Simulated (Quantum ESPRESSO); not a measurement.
# Band extrema and thermoelectric coefficients of BaO2, part 5 of 7

Wanted: the gap, valleys, effective masses and constant-relaxation-time transport of BaO2.

Quantum ESPRESSO 7.5; DFT LDA, scalar-relativistic, plane waves, GBRV ultrasoft pseudopotentials.

So far, gap on the ground-state mesh (eV): step 2 (a first look on a coarse mesh) 2.28; step 3 (relaxing the structure) 1.66. The relaxed cell has a, b, c = 3.909, 6.816, 3.460 Å (conventional setting).

### Step 6. Bands along a path

Eigenvalues along a path through the zone show the dispersion between the points of the mesh.

A path through the symmetry points, for the eye.

File bands.in:

```
 &control
  verbosity = 'high'
    calculation='bands',
    prefix='x',
    outdir='./tmp',
    pseudo_dir='./pseudo',
 /
 &system
  nbnd = 20
    ibrav=0,
    nat=3,
    ntyp=2,
    ecutwfc=45.0,
    ecutrho=270.0,
    occupations='fixed',
 /
 &electrons
  diago_full_acc = .true.
  diago_thr_init = 1.0d-9
    conv_thr=1.0d-12,
    mixing_beta=0.7,
    electron_maxstep=100,
 /
ATOMIC_SPECIES
 Ba    137.3270  Ba.upf
 O      15.9990  O.upf
CELL_PARAMETERS angstrom
     1.954274262   -3.408227219    0.000000000
     1.954274262    3.408227219    0.000000000
     0.000000000    0.000000000    3.460118279
ATOMIC_POSITIONS crystal
 Ba     0.000000000   0.000000000   0.000000000
 O      0.391342786   0.608657214   0.500000000
 O      0.608657214   0.391342786   0.500000000
K_POINTS crystal
 92
   0.000000000  0.000000000  0.000000000 1
  -0.062500000  0.062500000  0.000000000 1
  -0.125000000  0.125000000  0.000000000 1
  -0.187500000  0.187500000  0.000000000 1
  -0.250000000  0.250000000  0.000000000 1
  -0.312500000  0.312500000  0.000000000 1
  -0.375000000  0.375000000  0.000000000 1
  -0.437500000  0.437500000  0.000000000 1
      [... 84 more points cut here ...]
```

Command:

```console
$ OMP_NUM_THREADS=1 mpirun -n 4 pw.x -nk 4 -in bands.in > bands.out
```

The program printed:

```text
[banner, memory and clock lines left out]
Program PWSCF v.7.5

     Atomic positions and unit cell read from directory:
     ./tmp/x.save/

     Message from routine setup:
     using ibrav=0 with symmetry is DISCOURAGED, use correct ibrav instead

     G-vector sticks info

     bravais-lattice index     =            0
     lattice parameter (alat)  =       7.4243  a.u.
     unit-cell volume          =     311.0510 (a.u.)^3
     number of atoms/cell      =            3
     number of atomic types    =            2
     number of electrons       =        22.00
     number of Kohn-Sham states=           20
     kinetic-energy cutoff     =      45.0000  Ry
     charge density cutoff     =     270.0000  Ry
     Exchange-correlation= SLA  PZ   NOGX NOGC
                           (   1   1   0   0   0   0   0)

     celldm(1)=   7.424291  celldm(2)=   0.000000  celldm(3)=   0.000000
     celldm(4)=   0.000000  celldm(5)=   0.000000  celldm(6)=   0.000000

     crystal axes: (cart. coord. in units of alat)
               a(1) = (   0.497427  -0.867506   0.000000 )
               a(2) = (   0.497427   0.867506   0.000000 )
               a(3) = (   0.000000   0.000000   0.880714 )

     reciprocal axes: (cart. coord. in units 2 pi/alat)
               b(1) = (  1.005173 -0.576365  0.000000 )
               b(2) = (  1.005173  0.576365 -0.000000 )
               b(3) = ( -0.000000  0.000000  1.135443 )

     PseudoPot. # 1 for Ba read from file:
     ./pseudo/Ba.upf
     Pseudo is Ultrasoft + core correction, Zval = 10.0
     Using radial grid of  907 points,  7 beta functions with:
                l(1) =   0
                l(2) =   0
                l(3) =   1
                l(4) =   1
                l(5) =   2
                l(6) =   2
                l(7) =   3
     Q(r) pseudized with  6 coefficients,  rinner =    1.700   1.700   1.700
                                                       1.700   1.700   1.700
                                                       1.700

     PseudoPot. # 2 for O  read from file:
     ./pseudo/O.upf
     Pseudo is Ultrasoft + core correction, Zval =  6.0
     Using radial grid of  737 points,  5 beta functions with:
                l(1) =   0
                l(2) =   0
                l(3) =   1
                l(4) =   1
                l(5) =   2
     Q(r) pseudized with  8 coefficients,  rinner =    0.900   0.900   0.900
                                                       0.900   0.900

     atomic species   valence    mass     pseudopotential
     Ba               10.00   137.32700     Ba( 1.00)
     O                 6.00    15.99900     O ( 1.00)

      8 Sym. Ops., with inversion, found

   Cartesian axes

     site n.     atom                  positions (alat units)
         1        Ba     tau(   1) = (   0.0000000   0.0000000   0.0000000  )
         2        O      tau(   2) = (   0.4974270   0.1885215   0.4403569  )
         3        O      tau(   3) = (   0.4974270  -0.1885215   0.4403569  )

   Crystallographic axes

     site n.     atom                  positions (cryst. coord.)
         1        Ba     tau(   1) = (  0.0000000  0.0000000  0.0000000  )
         2        O      tau(   2) = (  0.3913428  0.6086572  0.5000000  )
         3        O      tau(   3) = (  0.6086572  0.3913428  0.5000000  )

     number of k points=    92
                       cart. coord. in units 2pi/alat
        k(    1) = (   0.0000000   0.0000000   0.0000000), wk =   0.0217391
        k(    2) = (   0.0000000   0.0720456   0.0000000), wk =   0.0217391
        k(    3) = (   0.0000000   0.1440913   0.0000000), wk =   0.0217391
        k(    4) = (   0.0000000   0.2161369   0.0000000), wk =   0.0217391
        k(    5) = (   0.0000000   0.2881825   0.0000000), wk =   0.0217391
        k(    6) = (   0.0000000   0.3602281   0.0000000), wk =   0.0217391
        [...]

                       cryst. coord.
        k(    1) = (   0.0000000   0.0000000   0.0000000), wk =   0.0217391
        k(    2) = (  -0.0625000   0.0625000   0.0000000), wk =   0.0217391
        k(    3) = (  -0.1250000   0.1250000   0.0000000), wk =   0.0217391
        k(    4) = (  -0.1875000   0.1875000   0.0000000), wk =   0.0217391
        k(    5) = (  -0.2500000   0.2500000   0.0000000), wk =   0.0217391
        k(    6) = (  -0.3125000   0.3125000   0.0000000), wk =   0.0217391
        [...]

     Dense  grid:    23345 G-vectors     FFT dimensions: (  40,  40,  36)

     Smooth grid:    12655 G-vectors     FFT dimensions: (  32,  32,  27)

     Dynamical RAM for                 wfc:       0.48 MB

     Dynamical RAM for     wfc (w. buffer):       0.48 MB

     Dynamical RAM for           str. fact:       0.71 MB

     Dynamical RAM for           local pot:       0.00 MB

     Dynamical RAM for          nlocal pot:       1.23 MB

     Dynamical RAM for                qrad:       4.93 MB

     Dynamical RAM for          rho,v,vnew:       2.39 MB

     Dynamical RAM for           G-vectors:       1.43 MB

     Dynamical RAM for          h,s,v(r/c):       0.07 MB

     Dynamical RAM for          <psi|beta>:       0.02 MB

     Dynamical RAM for                 psi:       0.97 MB

     Dynamical RAM for                hpsi:       0.97 MB

     Dynamical RAM for                spsi:       0.97 MB

     Dynamical RAM for      wfcinit/wfcrot:       0.98 MB

     Dynamical RAM for           addusdens:      31.79 MB

     Check: negative core charge=   -0.000002

     The potential is recalculated from file :
     ./tmp/x.save/charge-density

     negative rho (up, down):  8.786E-02 0.000E+00
     Starting wfcs are   21 randomized atomic wfcs

     Band Structure Calculation
     Davidson diagonalization with overlap

     Computing kpt #:     1  of    23 on this pool

     Computing kpt #:     2  of    23 on this pool

     Computing kpt #:     3  of    23 on this pool

     Computing kpt #:     4  of    23 on this pool

     Computing kpt #:     5  of    23 on this pool

     Computing kpt #:     6  of    23 on this pool

     Computing kpt #:     7  of    23 on this pool

     Computing kpt #:     8  of    23 on this pool

     Computing kpt #:     9  of    23 on this pool

     Computing kpt #:    10  of    23 on this pool

     Computing kpt #:    11  of    23 on this pool

     Computing kpt #:    12  of    23 on this pool

     Computing kpt #:    13  of    23 on this pool

     Computing kpt #:    14  of    23 on this pool

     Computing kpt #:    15  of    23 on this pool

     Computing kpt #:    16  of    23 on this pool

     Computing kpt #:    17  of    23 on this pool

     Computing kpt #:    18  of    23 on this pool

     Computing kpt #:    19  of    23 on this pool

     Computing kpt #:    20  of    23 on this pool

     Computing kpt #:    21  of    23 on this pool

     Computing kpt #:    22  of    23 on this pool

     Computing kpt #:    23  of    23 on this pool

     ethr =  1.00E-09,  avg # of iterations = 38.0

     End of band structure calculation

          k = 0.0000 0.0000 0.0000 (  1583 PWs)   bands (ev):

   -16.9615 -11.0980  -4.2642  -1.7710  -1.3411  -1.2826   3.0427   6.0030
     6.5068   7.7403   9.5166  11.3466  14.3918  14.5263  15.7522  16.2290
    17.9174  18.0050  18.7079  18.7337

          k = 0.0000 0.0720 0.0000 (  1579 PWs)   bands (ev):

   -16.9543 -11.0956  -4.3204  -1.7848  -1.3323  -1.3131   3.1476   5.9993
     6.4629   7.8260   9.4851  11.3943  13.8158  15.1433  15.6828  16.2752
    17.8789  18.0808  18.5418  18.6790

          k = 0.0000 0.1441 0.0000 (  1578 PWs)   bands (ev):

   -16.9338 -11.0883  -4.4829  -1.8236  -1.3787  -1.3071   3.4235   5.9901
     6.3597   8.0492   9.3925  11.5091  13.3192  15.4324  15.8507  16.4114
    17.7794  18.2237  18.3007  18.6625

          k = 0.0000 0.2161 0.0000 (  1582 PWs)   bands (ev):

   -16.9028 -11.0762  -4.7299  -1.8805  -1.4329  -1.2689   3.7825   5.9798
     6.2402   8.3509   9.2466  11.6012  13.0841  15.2008  16.3481  16.6304
    17.6503  18.1108  18.2802  18.8300

     [... levels at further points cut ...]
          k = 0.0000 0.5764 0.5677 (  1588 PWs)   bands (ev):

   -16.3920 -11.3528  -5.0836  -2.3377  -2.2704  -1.3935   4.0344   4.3850
     4.8968   8.8800   9.6911  12.1590  16.1136  16.2162  18.3734  18.4883
    18.5875  18.6059  19.2201  19.2495

     XML data file, pseudopotentials, collected wavefunctions
```

It took 6 s on 4 MPI ranks of Arm Neoverse V2, shared host; peak memory 0.09 GiB; 24 s of CPU time.

The electronic bands at the labelled points (eV, zero at the Fermi or highest occupied level of the dense run; v1 is the highest filled band, c1 the lowest empty one):

| point | v4 | v3 | v2 | v1 | c1 | c2 | c3 | c4 |
| --- | --- | --- | --- | --- | --- | --- | --- | --- |
| Γ | -3.69 | -3.18 | -1.95 | -0.17 | 1.66 | 4.70 | 4.83 | 6.06 |
| halfway | -3.72 | -3.56 | -1.01 | -0.63 | 1.91 | 3.47 | 5.26 | 6.93 |
| Y | -3.78 | -3.69 | -1.17 | -0.19 | 2.26 | 3.57 | 4.83 | 7.54 |
| halfway | -4.04 | -3.97 | -1.08 | -0.23 | 2.71 | 3.68 | 5.26 | 7.11 |
| C0 | -4.48 | -4.40 | -0.85 | -0.34 | 3.81 | 3.95 | 5.51 | 5.83 |
| jump to Σ0 | -4.48 | -4.40 | -0.85 | -0.34 | 3.81 | 3.95 | 5.51 | 5.83 |
| halfway | -4.44 | -4.21 | -1.12 | -0.34 | 3.18 | 4.60 | 5.05 | 5.42 |
| Γ | -3.69 | -3.18 | -1.95 | -0.17 | 1.66 | 4.70 | 4.83 | 6.06 |
| halfway | -4.62 | -4.04 | -1.71 | -0.53 | 3.25 | 4.05 | 5.01 | 5.67 |
| Z | -5.47 | -4.87 | -1.43 | -0.83 | 3.31 | 3.64 | 4.91 | 6.95 |
| halfway | -3.85 | -3.48 | -1.79 | -1.59 | 4.00 | 4.45 | 6.21 | 7.04 |
| A0 | -3.82 | -3.74 | -1.44 | -1.21 | 3.64 | 6.49 | 7.08 | 7.14 |
| jump to E0 | -3.82 | -3.74 | -1.44 | -1.21 | 3.64 | 6.49 | 7.08 | 7.14 |
| halfway | -4.76 | -4.73 | -1.01 | -0.47 | 2.94 | 6.60 | 6.70 | 8.00 |
| T | -5.31 | -4.79 | -0.81 | 0.00 | 2.47 | 6.42 | 6.53 | 8.68 |
| halfway | -4.73 | -4.58 | -1.05 | -0.10 | 3.12 | 4.25 | 6.77 | 6.85 |
| Y | -3.78 | -3.69 | -1.17 | -0.19 | 2.26 | 3.57 | 4.83 | 7.54 |
| jump to Γ | -3.69 | -3.18 | -1.95 | -0.17 | 1.66 | 4.70 | 4.83 | 6.06 |
| halfway | -4.21 | -4.04 | -1.22 | -0.34 | 2.72 | 3.63 | 5.35 | 6.71 |
| S | -4.94 | -4.73 | -0.51 | -0.39 | 2.63 | 3.90 | 5.68 | 7.52 |
| halfway | -3.98 | -3.88 | -1.42 | -0.78 | 3.52 | 4.92 | 6.80 | 6.89 |
| R | -3.26 | -3.20 | -2.10 | -1.16 | 4.17 | 5.47 | 6.43 | 6.72 |
| halfway | -4.28 | -4.06 | -1.53 | -1.41 | 4.03 | 4.61 | 6.16 | 6.58 |
| Z | -5.47 | -4.87 | -1.43 | -0.83 | 3.31 | 3.64 | 4.91 | 6.95 |
| halfway | -5.32 | -5.26 | -1.08 | -0.67 | 4.21 | 5.06 | 5.79 | 6.18 |
| T | -5.31 | -4.79 | -0.81 | 0.00 | 2.47 | 6.42 | 6.53 | 8.68 |

The electronic bands as a text plot (rows in eV, shown from -6.6 to 6.3 only; labels by their first letter):

```
    6.1 |++      +    ++++ +   +  +    + +  ++    +           +++
    5.5 |+++    ++++++    +   +  +        +  +++++   ++  ++  +
    5.0 |   ++++   +++++++++++  +       +  ++      ++  ++  ++++
    4.4 |         ++++++++                  +     +   ++++    +
    3.9 |++ ++ +++++      +++++++++          ++ ++  ++   +++++
    3.3 |  +  +     +     +++++    ++    +++   +   +      +++
    2.8 |       +    +   +           + ++ +   +++++            ++
    2.3 |    +++      +               +    + +
    1.7 |++++          ++                   +
    1.2 |
    0.6 |
    0.1 |                            ******                     *
   -0.4 |******************         *      ********           **
   -1.0 |  **********      ****    *********  *   *****   *******
   -1.5 | *          **   **********         *     **  ******
   -2.1 |*             ***      *           *        ***
   -2.6 |
   -3.1 |**            **       ***         *        **
   -3.7 |*******     *****     ** *        ***     **  **
   -4.2 |       ** ***   **   **   **    **  **    *     *
   -4.8 |    **   **      *****     ********   ****      ****   *
   -5.3 |  **  **          ***    *******                 *******
   -5.8 |        **            ***    *        ***********   ** *
   -6.4 |**        ************             ***           ***
         Γ    Y C|Σ    Γ    Z     A|E T   Y|Γ   S     R    Z    T
```

On this path the gap is indirect, 1.66 eV, with the valence top at T and the conduction bottom at Γ. The least direct gap is 1.83 eV.

[end of part 5 of 7]

[Launcher and loader lines and one remark on files are left out of these logs.]

[Logs are printed without paths, hosts, clocks, repeated set-up lines and the standing remarks that a program may print on its own settings, such as how far it seeks lower states.]

[Hosts, paths, dates, database ids (printed as entryN), source tags and the programs' standing remarks are cut or masked in the printed files.]
